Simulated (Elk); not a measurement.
# Electronic dielectric constant of CdF₂ from Penn's one-gap model

The electronic dielectric constant of CdF₂ sets its refractive index in the transparent range and the electronic part of the screening around a dopant. I have a value from a sum over all computed transitions, and I want to know whether a single average gap, read off the strongest peak of the computed $\varepsilon_2$, would have led me to it. If not, I want the gap that would.

## From a spectrum to one gap

I start from two exact relations for the absorption spectrum. Kramers-Kronig at zero frequency gives the static electronic response, and the f-sum rule fixes the total strength:

$$\varepsilon_1(0)=1+\frac{2}{\pi}\int_0^\infty\frac{\varepsilon_2(\omega)}{\omega}\,d\omega,\qquad \int_0^\infty\omega\,\varepsilon_2(\omega)\,d\omega=\frac{\pi}{2}\,\omega_p^2 .$$

The first approximation is to let the valence electrons alone exhaust the sum rule. The second is to put all their strength at one energy $E_P$. Then $\varepsilon_2$ is a delta function of weight $\pi\omega_p^2/2\omega$ at $\omega=E_P/\hbar$, and

$$\varepsilon=1+\left(\frac{\hbar\omega_p}{E_P}\right)^2 .$$

Penn's model replaces the single line by nearly free electrons with one gap on a spherical zone boundary. States away from that boundary need more energy to be excited, so the response is reduced. I take his factor as known:

$$\varepsilon=1+A\left(\frac{\hbar\omega_p}{E_P}\right)^2,\qquad A=1-x+\frac{x^2}{3},\qquad x=\frac{E_P}{4E_F}.$$

| quantity | symbol | value | unit | origin |
| --- | --- | --- | --- | --- |
| volume of the cell | $V$ | 39.1 | Å³ | from the cell |
| valence electrons in the cell: 1 Cd × 2 + 2 F × 7 (filled d shells not counted) | $N$ | 16 | – | counted from the periodic table |
| origin of the cell | $\text{cell}$ | measured (diffraction) | – | structure |
| k-point mesh of the calculation | $\mathbf{k}$ | 8×8×8 | – | setting of the run |
| Lorentzian broadening of the spectrum | $\eta$ | 0.1 | eV | setting of the run |
| photon energy of the highest peak of ε₂ | $E_2$ | 10.36 | eV | computed [1] |
| least direct gap | $E_{g}^{dir}$ | 3.424 | eV | computed [2] |
| electronic dielectric constant, sum over all computed transitions | $\varepsilon_\infty$ | 2.872 | – | computed [1] |

[1] Computed: Elk 11.2.3, DFT, PBEsol, all-electron APW+lo, Dirac cores, scalar-relativistic bands, independent-particle optical response without local fields.

[2] Computed: Elk 11.2.3, DFT, PBEsol, all-electron APW+lo, Dirac cores, scalar-relativistic bands, ground state.

Constants: $\hbar^2/2m_0$ = 3.81 eV Å²; $e^2/4\pi\varepsilon_0$ = 14.4 eV Å.

The cell was measured by diffraction; starting structures of one or more of the runs came from the Crystallography Open Database.

## The estimate from the peak

The density of valence electrons, with the filled Cd d shell left out, is

$$n=\frac{N}{V}=\frac{16}{39.1\ \text{Å}^3}=0.4092\ \text{Å}^{-3}.$$

The plasma energy follows from

$$\hbar\omega_p=\sqrt{8\pi n\,\frac{e^2}{4\pi\varepsilon_0}\,\frac{\hbar^2}{2m_0}}
=\sqrt{8\pi\times0.4092\times14.4\times3.81}\ \text{eV}=23.75\ \text{eV}.$$

The units under the root are Å⁻³ · eV Å · eV Å², which leaves eV².

For Penn's factor I need the Fermi energy of free electrons at this density:

$$k_F=(3\pi^2n)^{1/3}=(3\pi^2\times0.4092)^{1/3}\ \text{Å}^{-1}=2.297\ \text{Å}^{-1},$$

$$E_F=\frac{\hbar^2k_F^2}{2m_0}=3.81\times2.297^2\ \text{eV}=20.10\ \text{eV}.$$

I now set $E_P$ equal to the peak energy $E_2$:

$$x=\frac{10.36}{4\times20.10}=0.1289,\qquad A=1-0.1289+\frac{0.1289^2}{3}=0.8766.$$

The single oscillator gives

$$\varepsilon_{1\mathrm{osc}}=1+\left(\frac{23.75}{10.36}\right)^2=6.255,$$

and Penn's factor brings this down to

$$\varepsilon_{\mathrm{Penn}}=1+0.8766\left(\frac{23.75}{10.36}\right)^2=5.607.$$

## The gap that would be needed

Inverting the one-oscillator formula with the computed $\varepsilon_\infty$ gives

$$E_P=\frac{\hbar\omega_p}{\sqrt{\varepsilon_\infty-1}}=\frac{23.75}{\sqrt{2.872-1}}\ \text{eV}=17.36\ \text{eV}.$$

This inversion has $A=1$. With Penn's factor kept, the gap is smaller by $\sqrt A$. At such energies $x$ is about 0.2, $A$ about 0.8 and its root about 0.9, so the gap of the full Penn formula is roughly 16 eV.

Against the least direct gap the one-oscillator value stands at

$$\frac{E_P}{E_g^{dir}}=\frac{17.36}{3.424}=5.07.$$

A large ratio is reasonable here. The lowest conduction band is s-like and steep, with few states near its bottom, so the absorption edge carries little strength.

| quantity | estimate | reference | unit | estimate less reference |
| --- | --- | --- | --- | --- |
| dielectric constant by Penn's model, against the program's sum over transitions (independent particles, no local fields) | 5.607 | 2.872 (a) | – | +2.74 (+95 %) |
| average gap against the position of the highest ε₂ peak | 17.36 | 10.36 (a) | eV | +7.00 (+68 %) |

(a) Full calculation, as in [1].

## Why the peak fails

The peak-based estimate is too high by 2.74, nearly a factor of two. In $\varepsilon-1$, which is what the model predicts, the factor is about 2.5. The second line of the comparison is the same failure expressed as an energy, not a separate test. Peak and reference come from the same band structure, so the fault lies in the one-gap picture and not in the functional.

**Position of the peak.** With narrow broadening on a finite mesh, the highest point of $\varepsilon_2$ can move by some tenths of an eV. Since $\varepsilon-1$ goes nearly as $E_P^{-2}$, a shift of 0.3 eV changes the estimate by about 0.3. That is far too little.

**Fluorine s electrons.** Four of the sixteen electrons lie far below the upper valence bands and respond weakly. Removing them altogether takes about a quarter off $\varepsilon-1$, or roughly 1.2. This accounts for less than half of the excess.

**Strength above the peak.** The rest I assign, by argument, to transitions at higher energy. Even with twelve electrons the one-oscillator gap is still about 15 eV. The highest point of $\varepsilon_2$ is a poor marker of the mean because oscillator strength is distributed as $\omega\varepsilon_2$, which gives more weight to the high-energy side.

**The Cd d shell.** This omission works the other way. The shell is shallow and adds some polarisability to the reference, but none to my estimate. Counting all ten d electrons would raise the estimate further and push the one-oscillator gap to about 22 eV. The fitted gap therefore depends on which electrons are counted, and it should not be read as a feature of the spectrum.

The reference also omits a small high-energy part, because its sum ends with the empty bands of the run. Including that part would narrow the miss slightly.

Penn's picture suits covalent semiconductors, where one strong peak gathers much of the valence strength. In this ionic fluoride the upper valence bands are narrow and fluorine-like, and a free-electron Fermi energy of 20 eV has no counterpart in them. For CdF₂ I would not use the peak to predict $\varepsilon_\infty$.

## Next calculation

Next I would compute the response with quasiparticle energies and local fields. Semilocal transition energies are too low, so correcting them lowers $\varepsilon_\infty$; local fields normally lower it too. Electron-hole attraction, if added, would give part of this back. I expect a net decrease, and hence a larger fitted gap. The peak would also move up and the estimate drawn from it would fall, but the spread of strength above the peak would remain.

Measured cost of this study's runs, whether or not they are used above (Elk, PBEsol, LAPW, CdF2, 3 atoms, k-mesh 8×8×8), all on 4 threads of Intel Xeon Platinum 8259CL at 2.50GHz (Skylake/Cascade Lake), shared host:

| run | wall time |
| --- | --- |
| SCF | 14 s |
| independent-particle spectrum | 1.5 s |

Each time is that of one step. Some steps read the files of earlier runs, which need not all be listed here.
